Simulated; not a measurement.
# Bands by layer and vacuum level of the (210) face of CsCl-type SnSb (slab Sn6Sb5), part 2 of 3

Wanted: the bands by layer, the work function or ionisation potential, and valence spectra of the (210) face of CsCl-type SnSb (slab Sn6Sb5).

DFT, PBEsol, plane-wave PAW, default files, scalar-relativistic (the session's first sound run).

So far, work function, upper face (eV): step 3 (relaxing the atoms) 4.01.

**4. Layer-resolved bands, DOS and potential**

This is the main run. States are solved along the surface zone's path and weighed by where they lie along the normal, since photoemission sees the top layers.

Contents of input.yaml:

```yaml
crystal:
  lattice:
    - [3.502, 0.0, 0.0]
    - [0.0, 7.8307100572, 0.0]
    - [0.0, 0.0, 20.8307100572]
  atoms:
    - { symbol: Sn, position: [0.5, 0.0983711621, 0.7196295555] }
    - { symbol: Sb, position: [1.0, 0.7912642244, 0.671949304] }
    - { symbol: Sn, position: [0.5, 0.4676392791, 0.6304255495] }
    - { symbol: Sb, position: [1.0, 0.1300526824, 0.5987498423] }
    - { symbol: Sn, position: [0.5, 0.816878058, 0.537592142] }
    - { symbol: Sb, position: [1.0, 0.516878058, 0.5] }
    - { symbol: Sn, position: [0.5, 0.216878058, 0.462407858] }
    - { symbol: Sb, position: [1.0, 0.9037034336, 0.4012501577] }
    - { symbol: Sn, position: [0.5, 0.5661168369, 0.3695744505] }
    - { symbol: Sb, position: [1.0, 0.2424918916, 0.328050696] }
    - { symbol: Sn, position: [0.5, -0.0646150461, 0.2803704445] }
kpoints:
  mp_grid: { grid: [10, 6, 1] }
scf:
  occupations: { method: fermi_dirac, width: 0.05 }
  n_extra_bands: 19
hamiltonian:
  xc: pbesol
  pseudopotentials: { kind: paw }
output:
  forces: true
  write_potential: true
  volumetric_format: []
  dos:
    projected: true
    de: 0.05
    e_range: [-30, 12]
    method: { smearing: { sigma: 0.15, scheme: gaussian } }
  eigenstates:
    kpoints:
      - [0.5, 0.0, 0.0]
      - [0.45833333, 0.0, 0.0]
      - [0.41666667, 0.0, 0.0]
      - [0.375, 0.0, 0.0]
      - [0.33333333, 0.0, 0.0]
      - [0.29166667, 0.0, 0.0]
      # [... 28 more points ...]
      - [0.5, 0.16666667, 0.0]
      - [0.5, 0.08333333, 0.0]
    e_range: [-8.0, 4.0]
    unfold:
      supercell_matrix: [[1, 0, 0], [0, 1, 0], [0, 0, 1]]
      layers:
        axis: 3
        edges: [0.088346, 0.416539, 0.416639, 0.583359, 0.583459, 0.911653]
```

Launch:

```bash
$ dft run input.yaml --threads 4 --pin off --max-ram 14336MiB --backend cpu --events-out ev --progress --plain --runs-dir out
```

Numbers of over 12 decimals in the logs are rounded to 6 here.

Log:

```text
[...]
Crystal: 11 atoms, lattice volume = 571.244 Å³
Basis set: ecut = 420 eV, 11117 PW (Γ), exchange–correlation on 48×108×288 points (8 copies of the dense FFT grid, shifted against one another)
Bands: 99, of which v1, the nominal top of the filled ones, is band 80 counted from 1 (79 counted from 0)
Symmetry: 4 space group operations
[...]
k-points: 24 of 60
[...]
SCF iter   1: F=—  HF=-67736.466044 eV  |F-HF|=—  |Δ(HF+E_count)|=         —  Δρ=2.06e-3  dr2=1.65e-1  ethr=1.77e-3  ⟨swp⟩=8.2  Hψ=9958  notcnv=0  defer=35
[...]
SCF iter   7: F=-67736.438380 eV  HF=-67736.438380 eV  |F-HF|=3.27e-8  |Δ(HF+E_count)|=   3.04e-9  Δρ=2.14e-6  dr2=4.31e-8  ethr=6.29e-11  ⟨swp⟩=21.8  Hψ=21965  notcnv=0
SCF 1 converged in 7 iterations: F = -67736.438380 eV  dr2 = 4.31e-8
[...]
SCF converged after 7 iterations
Free energy (F): -67736.438380 eV
[...]
Internal energy: -67736.384014 eV  (E = F + TS)
E sigma→0 (E₀):  -67736.411197 eV
Entropy (-TS):   -0.054366 eV (-4.942 meV/atom)
Fermi energy:    3.903885 eV
[...]
--- Forces (eV/Å), atoms counted from 1 ---
  atom   1  Sn    -0.00000000    -0.02869405    -0.10239676
  atom   2  Sb     0.00000000    -0.02216991     0.02506055
  atom   3  Sn     0.00000000    -0.01592746     0.03359821
  atom   4  Sb     0.00000000     0.10714115     0.07887855
  atom   5  Sn     0.00000000     0.28509487     0.25710209
  atom   6  Sb     0.00000000     0.00000000     0.00000000
  atom   7  Sn    -0.00000000    -0.28509487    -0.25710209
  atom   8  Sb    -0.00000000    -0.10714115    -0.07887855
  atom   9  Sn    -0.00000000     0.01592746    -0.03359821
  atom  10  Sb    -0.00000000     0.02216991    -0.02506055
  atom  11  Sn     0.00000000     0.02869405     0.10239676
  max |Σ_I F_I| component: 6.94e-18 eV/Å
--- Band table (eV; the first three rows and the last of 24) ---
  k-point 0: bands = [... 76 lower, 3.9661, 4.2751, 4.4829, 4.9821, 5.2405, 5.3200, 5.7313, 5.8961, ... 15 higher]
  k-point 1: bands = [... 76 lower, 4.0718, 4.5320, 4.5338, 5.0827, 5.1557, 5.3065, 5.6691, 6.1502, ... 15 higher]
  k-point 2: bands = [... 76 lower, 4.1986, 4.6414, 4.7805, 4.9328, 5.2781, 5.8826, 5.8950, 5.9934, ... 15 higher]
  k-point 23: bands = [... 76 lower, 2.1309, 2.1883, 2.2456, 2.9484, 3.0919, 3.2449, 3.4397, 4.4918, ... 15 higher]
```

Elapsed: 69 s, on 4 threads of Arm Neoverse V1, shared host; peak memory 2.3 GiB.

This step gave:

```
free energy                                    : -67736.4384 eV
energy at zero smearing                        : -67736.4112 eV
smearing term TS                               : 0.05437 eV
Fermi energy                                   : 3.904 eV
zero of energy                                 : Fermi level
share of occupied states in no projected shell : 0.0036 of the occupied states in the window
DOS at the Fermi level                         : 6.708 states/eV/cell
work function, upper face                      : 3.992 eV
work function, lower face                      : 3.992 eV
```

A(k,E), total over k along the path and E. Zero: Fermi level.

Ten even steps from '0' (0.1 eV⁻¹) to '9' (7.7 eV⁻¹), each cell a mean:
```
7895543215554324456245555212214423377
8855324254524464443324643644354444668
5444453356464436743431376466732225465
6643456843424443222353345633451453456
5656644343454346554557455564139645565
2235133443434443368421343433576666732
3576764324344445531444102245520135443
4431123443321322234432410246544353234
4202235767544442000042154333245533554
2221356564455101100004646435643555322
2235466633322321143444344432356332222
0133754143222323323344544444555510000
2136553411112233221110140235357586432
3443425432110232100000005345653444533
6575330012233102121123444753101234466
8843100000000022323221121121222223678
0000000000000000022222100001222222100
1000000011222222211111111012222222211
3431002100000000011111125632111112233
3344442100000001234455542242111111233
1114632332221221232210002224443222211
2223244212222223311112210002432443222
```
Columns: k along the path (Å⁻¹) from 0 to 2.60 (not evenly spaced); rows upwards: E (eV) from -7.7 to 3.28.

A(k,E), top over k along the path and E. Zero: Fermi level.

Ten even steps from '0' (0.04 eV⁻¹) to '9' (2.44 eV⁻¹), each cell a mean:
```
6895644326554324456355657322214433366
9866334364525574553325654744465555769
6554553466574547854531377477732225486
7764566854424554323354346644451453557
6667755354554456555568555665239755676
2235133444435554468521444433586677732
3576864334354444431455202245520235433
4432133543421322334432410256544453234
4202236778655442000033154333356533544
3321456565444101200004646445754665333
2246467743332421143444444433256322222
0134764133322334334444545554655610000
3146663411122233221110131335456697433
4643425422100122200000004355653445644
6575230012233101122223445643102234466
7732100000000022323321121121222223677
0000000000000000022221000002221122100
1000000011222221111111111012222222211
3432001100000000011111124632211112233
2344552100000001233445543342111112222
1125633432222222332221012224554322221
2322243112233223211222210001323454322
```
Columns: k along the path (Å⁻¹) from 0 to 2.60 (not evenly spaced); rows upwards: E (eV) from -7.7 to 3.28.

A(k,E), middle over k along the path and E. Zero: Fermi level.

Values in eV⁻¹, 12 rows by 16 columns, each cell a mean:
```
2.29 1.53 0.92 0.80 1.27 0.85 0.89 1.17 0.84 1.24 1.01 0.75 0.70 0.96 0.86 2.05
1.24 0.92 1.18 1.41 1.10 1.06 0.87 0.75 0.77 0.67 1.48 1.28 1.19 0.69 0.97 1.23
1.21 1.28 0.92 0.82 0.91 1.07 1.34 1.18 0.99 1.12 1.27 1.12 1.11 1.78 1.30 1.32
1.10 1.39 1.20 0.95 1.07 1.12 1.31 1.25 1.07 0.73 0.45 1.20 1.16 0.62 1.30 0.99
1.08 0.48 0.85 1.54 1.04 0.80 0.59 0.33 0.66 0.53 0.82 1.00 0.92 1.13 1.13 1.23
0.61 0.92 1.27 1.15 1.16 0.86 0.29 0.62 0.69 1.31 1.23 0.96 1.33 1.24 0.87 0.57
0.38 1.17 1.34 0.99 0.67 0.74 0.74 0.75 0.75 0.97 0.84 0.83 1.28 1.55 0.72 0.35
1.02 1.11 1.16 0.83 0.71 0.59 0.75 0.19 0.10 0.26 1.19 1.56 1.18 1.00 1.13 0.93
1.75 1.04 0.22 0.06 0.15 0.28 0.43 0.72 0.62 0.72 0.55 0.66 0.78 0.53 1.24 1.85
0.36 0.09 0.07 0.37 0.36 0.36 0.39 0.51 0.59 0.42 0.38 0.43 0.57 0.86 0.66 0.55
1.17 0.92 0.65 0.19 0.06 0.05 0.17 0.56 1.03 1.11 1.14 0.89 0.32 0.35 0.50 0.94
0.26 1.01 1.26 0.60 0.39 0.38 0.55 0.68 0.35 0.28 0.24 0.59 1.08 0.67 0.71 0.32
```
Columns: k along the path (Å⁻¹) from 0 to 2.60 (not evenly spaced); rows upwards: E (eV) from -7.7 to 3.28.

Peaks of A(k,E) at the labelled points: for each region the eleven nearest the zero at most, each over 6 % of that point's highest, and the highest may be left out; weight and spread sum the levels within three half widths or 0.3 eV, so near peaks share levels. Peaks of the spectral function, the first 40 of 132 rows:

```tsv
point	weight on	E (eV)	A (1/eV)	weight near the peak	rms spread of levels (eV)
X	total	-1.84	4.336	1	0
X	total	-1.48	4.383	1	0
X	total	-0.8	7.378	3	0.113
X	total	-0.58	5.319	3	0.113
X	total	-0.16	7.022	2	0.036
X	total	0.6	4.473	1	0
X	total	1.14	8.882	3	0.103
X	total	1.36	6.301	4	0.156
X	total	1.5	6.184	3	0.143
X	total	1.7	5.764	3	0.166
X	total	1.9	5.463	2	0.103
X	top	-1.84	1.596	0.369	0
X	top	-1.48	1.645	0.379	0
X	top	-0.78	2.234	0.919	0.112
X	top	-0.58	1.711	0.919	0.112
X	top	-0.16	2.184	0.617	0.036
X	top	0.6	1.539	0.343	0
X	top	1.14	3.372	1.106	0.101
X	top	1.36	2.163	1.426	0.154
X	top	1.5	2.088	1.085	0.147
X	top	1.7	2.331	1.142	0.16
X	top	1.9	2.1	0.822	0.103
X	middle	-1.84	1.144	0.261	0
X	middle	-1.48	1.091	0.241	0
X	middle	-0.82	2.958	1.162	0.113
X	middle	-0.58	1.894	1.162	0.113
X	middle	-0.14	2.67	0.764	0.036
X	middle	0.6	1.392	0.313	0
X	middle	1.14	2.133	0.787	0.108
X	middle	1.36	1.972	1.146	0.157
X	middle	1.5	2.006	0.828	0.123
X	middle	1.7	1.099	0.715	0.177
X	middle	1.9	1.26	0.356	0.101
Γ	total	-1.62	9.227	3	0.051
Γ	total	-0.94	5.456	2	0.064
Γ	total	-0.84	5.449	2	0.064
Γ	total	-0.16	4.728	2	0.116
Γ	total	0.06	4.933	2	0.116
Γ	total	0.38	5.019	2	0.104
Γ	total	0.58	4.917	2	0.104
```

The DOS has structure finer than the step of the table below, so its rows give means over 2 eV, whole bins alone (the curve runs from -30.0 to 3.92 eV). Peaks (eV: height): total -29.1: 162, -21.6: 198; Sb 5p -2.9: 3.77, -1.8: 3.43, -0.7: 3.52, 2.3: 3.12; Sn 5p 1.1: 4.31, 1.8: 4.33, 3.0: 4.30, 3.7: 4.71; Sn 5s -7.4: 2.60, -6.9: 3.68, -5.6: 2.18, -3.0: 1.02; Sb 5s -10.7: 1.43, -10.0: 2.32, -8.8: 1.39, -8.2: 1.77.

Table of DOS by E, zero at the Fermi level; means over each step; values in states/eV/cell:

```tsv
E (eV)	total	Sb 5p	Sn 5p	Sn 5s	Sb 5s	Sn 4d	Sb 4d
-28	7.01	9.6e-4	0.00309	6.6e-4	1.7e-4	4.1e-4	7.01
-26	0	0	0	0	0	0	0
-24	0	0	0	0	0	0	0
-22	30.0	0.0244	0.00908	0.00179	0.00768	30.0	0.00182
-20	3.7e-4	0	0	0	0	3.7e-4	0
-18	0	0	0	0	0	0	0
-16	0	0	0	0	0	0	0
-14	0	0	0	0	0	0	0
-12	1.49	0.132	0.294	0.315	0.747	0.00120	2.3e-4
-10	2.72	0.294	0.505	0.334	1.57	0.00558	9.2e-4
-8	3.61	0.721	0.342	1.52	1.01	0.00526	0.00183
-6	3.25	0.432	0.293	1.94	0.564	0.00271	0.00199
-4	4.25	2.06	1.59	0.391	0.161	0.00611	0.00237
-2	6.15	2.86	2.19	0.686	0.297	0.00811	0.00325
0	6.47	2.50	3.11	0.331	0.277	0.00622	0.00419
2	7.76	2.76	4.00	0.261	0.206	0.00519	0.00312
```

Sums over each group's atoms; a table of it gives point samples, which can step over narrow peaks. The DOS of the group by E, zero at the Fermi level; 7 of 21 lines; values in states/eV:

```tsv
E (eV)	middle: Sb 5p	other layers: Sn 5p	middle: Sb 5s	middle: Sn 5p	other layers: Sn 5s	middle: Sn 5s	layer 2: Sb 5p
-29	0.00843	0.0145	0.00145	0.0195	0.00349	0.00415	0.00290
-28	0	0	0	0	0	0	0
-27	0	0	0	0	0	0	0
-26	0	0	0	0	0	0	0
-25	0	0	0	0	0	0	0
-24	0	0	0	0	0	0	0
-23	0	0	0	0	0	0	0
-22	9.3e-4	1.0e-4	3.9e-4	2.0e-4	2.4e-5	4.4e-5	1.4e-4
-21	7.9e-5	2.6e-5	1.5e-5	2.2e-5	6.4e-6	5.1e-6	2.6e-5
-20	0	0	0	0	0	0	0
-19	0	0	0	0	0	0	0
-18	0	0	0	0	0	0	0
-17	0	0	0	0	0	0	0
-16	0	0	0	0	0	0	0
-15	0	0	0	0	0	0	0
-14	0	0	0	0	0	0	0
-13	0	9.6e-6	1.3e-4	1.9e-6	2.5e-5	6.1e-5	2.7e-6
-12	0.0878	0.0825	0.557	0.125	0.103	0.198	0.0231
-11	0.132	0.114	0.701	0.210	0.0872	0.0983	0.0363
-10	0.232	0.211	1.16	0.283	0.131	0.0891	0.0558
-9	0.254	0.0847	0.626	0.0924	0.118	0.232	0.0549
-8	0.517	0.0965	0.687	0.125	0.373	0.639	0.112
-7	0.664	0.145	0.579	0.202	1.19	0.675	0.144
-6	0.145	0.0541	0.179	0.111	0.600	0.361	0.0641
-5	0.248	0.0835	0.00663	0.173	0.0155	0.0137	0.0525
-4	1.77	0.542	0.0853	0.952	0.132	0.0628	0.450
-3	2.12	0.824	0.237	1.00	0.334	0.228	0.582
-2	1.68	0.849	0.252	0.440	0.198	0.302	0.745
-1	1.47	0.895	0.222	0.591	0.148	0.237	0.641
0	1.37	1.13	0.195	1.10	0.0854	0.109	0.462
1	1.53	1.39	0.175	1.19	0.0991	0.107	0.622
2	1.47	1.51	0.155	1.26	0.0846	0.0955	0.627
3	1.56	1.46	0.0931	1.20	0.0748	0.0515	0.395
```

Simulated valence spectra by photon energy, shown to 13 eV, since a deeper line would dwarf them at some energies; the 100 % can be that line's tail at the edge; this run's widths, added to any smearing of the DOS itself: Gaussian 0.3 eV, Lorentzian 0.2 eV plus 0.05 an eV of depth. The intensity by binding energy, zero at the Fermi level; values in % of the maximum within 13 eV:

```tsv
binding energy (eV)	21.2 eV	60 eV	150 eV	1486.7 eV	5414.7 eV
-1.0	3.28	18.3	3.53	7.66	4.24
-0.5	7.11	20.1	6.02	11.2	7.33
0.0	47.5	31.4	30.6	46.4	38.2
0.5	86.8	43.1	55.5	81.0	68.9
1.0	92.2	46.3	62.7	89.4	77.7
1.5	85.1	46.4	61.8	85.8	75.2
2.0	96.9	51.2	70.8	97.2	85.6
2.5	93.0	51.8	69.2	94.8	83.4
3.0	93.0	53.5	71.3	97.3	85.8
3.5	77.4	48.8	56.2	80.2	69.1
4.0	72.8	48.1	51.1	74.9	63.5
4.5	48.6	43.7	39.1	56.0	47.2
5.0	21.7	39.8	28.4	37.6	32.5
5.5	13.4	47.4	50.3	52.7	53.6
6.0	14.7	55.6	69.1	67.3	70.6
6.5	20.0	66.7	94.7	88.5	94.4
7.0	23.5	69.9	96.8	92.6	97.9
7.5	23.5	68.0	84.8	85.7	89.0
8.0	20.1	67.0	75.5	78.9	81.2
8.5	16.4	65.9	63.5	68.6	68.9
9.0	14.2	67.7	58.8	65.2	64.5
9.5	14.3	72.7	62.7	69.7	69.1
10.0	13.9	76.2	60.8	68.9	67.2
10.5	11.3	77.2	49.9	60.1	55.8
11.0	7.93	80.7	45.6	57.1	51.2
11.5	-	85.9	44.0	56.3	49.1
12.0	-	89.7	34.4	48.4	38.7
12.5	-	93.9	21.8	37.9	24.8
```

Maxima picked by a test of local sharpness, so broad peaks and shoulders can be missing; peaks within 0.45 eV of a curve's cut are left out. Valence peaks, by row:

```tsv
photon energy (eV)	binding energy (eV)	height (% of the maximum within 13 eV)	main shell	its share (%)
21.2	2.85	96.4	Sb 5p	64.42
21.2	1.85	98.58	Sb 5p	64.97
21.2	0.75	100	Sb 5p	59.81
60	29.05	7948	Sb 4d	98.75
60	21.55	13068	Sn 4d	99.24
60	6.9	70.21	Sn 4d	40.29
60	2.9	54.12	Sn 4d	36.61
60	1.9	51.53	Sn 4d	34.7
60	0.8	47.62	Sn 4d	33.98
150	29.05	409.8	Sb 4d	98.62
150	21.55	704.4	Sn 4d	99.16
150	9.7	63.85	Sb 5s	68.77
150	6.8	100	Sn 5s	67.59
150	2.85	73.39	Sb 5p	34.96
150	1.85	72.46	Sb 5p	36.99
150	0.8	65.8	Sb 5p	38.11
1487	29.1	2278	Sb 4d	98.99
1487	21.55	3003	Sn 4d	99.03
1487	9.75	71.13	Sb 5s	53.06
1487	6.85	94.08	Sn 5s	52.5
1487	2.85	100	Sb 5p	43.79
1487	1.85	99.04	Sb 5p	45.25
1487	0.8	94.62	Sb 5p	44.49
5415	29.1	598.8	Sb 4d	99
5415	21.55	751.6	Sn 4d	98.88
5415	9.7	70.39	Sb 5s	67.28
5415	6.8	100	Sn 5s	61.03
5415	2.85	88.21	Sb 5p	41.76
5415	1.85	87.45	Sb 5p	43.02
5415	0.8	81.81	Sb 5p	43.22
```

The planar mean, electrostatic potential oscillates, so the rows of the table below give means over windows of 1.88 Å about each position, cut where the curve ends. Its maxima inside the range that stand out by 2 % of the span (Å: eV): 7.7: -4.06, 9.5: -1.90, 11.3: -1.90, 13.2: -4.06. Its minima: 7.1: -5.13, 8.2: -5.00, 10.4: -6.09, 12.6: -5.00, 13.7: -5.13.

From the Fermi level. Planar mean, electrostatic potential against z; means over each step:

```tsv
z (Å)	planar mean, electrostatic potential (eV)
0.94	3.99
2.82	3.97
4.70	2.37
6.58	-3.44
8.46	-4.04
10.34	-3.98
12.22	-3.86
14.10	-3.80
15.98	2.08
17.86	3.96
19.74	3.99
```

The spectra weight each projected shell by its atomic cross section (Dirac–Hartree–Slater) and angular factor, for unpolarised light with the analyser at 90° from the beam. Broadening, on top of any smearing of the DOS itself: a Gaussian of 0.3 eV and a Lorentzian of 0.2 eV plus 0.05 times the binding energy (full widths), Fermi edge at 300 K. Each atom is damped by exp[−depth/(λ cos θ)], θ = 60° from the normal, λ from the universal curve. Curves are cut 10 eV under the photon energy, above any shell that the free atom's threshold puts out of reach, or at the lower edge of the window: 11.2 eV at 21.2 eV, 30 eV at 60 eV, 30 eV at 150 eV, 30 eV at 1486.7 eV and 30 eV at 5414.7 eV. Dipole terms alone, which is rough above 3 keV; no background, satellites or final-state effects.

Share of each shell in the spectrum's area (%), by photon energy:

```tsv
shell	21.2 eV	60 eV	150 eV	1486.7 eV	5414.7 eV
Sn 5s	0.2	0.2	9.1	1.8	7.3
Sn 5p	36.3	0.1	3.3	1.3	3.4
Sn 4d	0.0	62.2	47.8	53.2	42.8
Sb 5s	0.3	0.1	7.9	1.8	7.3
Sb 5p	63.1	0.1	4.6	2.0	5.5
Sb 4d	0.0	37.2	27.3	39.8	33.7
```

Regions along c: top from 12.2 to 19.0 Å, middle from 8.7 to 12.2 Å.

States with weight above 0.08 nearest the zero at X of the zone, within the window kept, -8.0 to 3.3 eV (levels that the program groups as degenerate share a row):

```tsv
E (eV)	weight, total	weight, top	weight, middle
-1.47	1.00	0.38	0.24
-0.84	1.00	0.26	0.48
-0.77	1.00	0.33	0.33
-0.57	1.00	0.33	0.35
-0.19	1.00	0.32	0.35
-0.12	1.00	0.29	0.41
0.60	1.00	0.34	0.31
1.12	1.00	0.39	0.22
1.14	1.00	0.38	0.24
1.35	1.00	0.34	0.33
```

States with weight above 0.08 nearest the zero at Γ of the zone, within the window kept, -8.0 to 3.3 eV (levels that the program groups as degenerate share a row):

```tsv
E (eV)	weight, total	weight, top	weight, middle
-1.59	1.00	0.28	0.45
-0.96	1.00	0.38	0.25
-0.83	1.00	0.39	0.21
-0.17	1.00	0.23	0.54
0.06	1.00	0.41	0.17
0.37	1.00	0.31	0.38
0.58	1.00	0.43	0.13
1.08	1.00	0.36	0.27
1.34	1.00	0.38	0.23
1.42	1.00	0.23	0.54
```

States with weight above 0.08 nearest the zero at Y of the zone, within the window kept, -8.0 to 3.3 eV (levels that the program groups as degenerate share a row):

```tsv
E (eV)	weight, total	weight, top	weight, middle
-0.35	1.00	0.36	0.27
-0.35	1.00	0.35	0.30
0.42	1.00	0.12	0.76
0.46	1.00	0.35	0.30
0.70	1.00	0.37	0.25
0.74	1.00	0.36	0.29
0.84	1.00	0.42	0.16
1.17	1.00	0.38	0.25
1.83	1.00	0.44	0.12
1.88	1.00	0.39	0.23
```

States with weight above 0.08 nearest the zero at S of the zone, within the window kept, -8.0 to 3.3 eV (levels that the program groups as degenerate share a row):

```tsv
E (eV)	weight, total	weight, top	weight, middle
-0.95	1.00	0.38	0.23
-0.81	1.00	0.39	0.22
-0.66	1.00	0.26	0.49
-0.46	1.00	0.43	0.14
0.59	1.00	0.31	0.38
0.75	1.00	0.37	0.26
0.81	1.00	0.30	0.40
0.88	1.00	0.33	0.33
1.06	1.00	0.29	0.41
1.16	1.00	0.37	0.25
```

The largest force component on a free atom is 0.107 eV/Å, so the geometry isn't quite at rest for these settings. At the Fermi level the DOS is 6.71 states/eV a cell, and on the broadened curves Sn 5p holds 51 % of the total there.

(Continued in part 3 of 3.)

[Logs are printed without paths, hosts, clocks, repeated set-up lines and the standing remarks that a program may print on its own settings, such as how far it seeks lower states.]

[Hosts, paths, dates, database ids (printed as entryN), source tags and the programs' standing remarks are cut or masked in the printed files.]

[Maps of the electrostatic potential energy from the program leave out the sawtooth potential of an applied field or a dipole correction, so their vacuum need not be flat; work functions include it.]
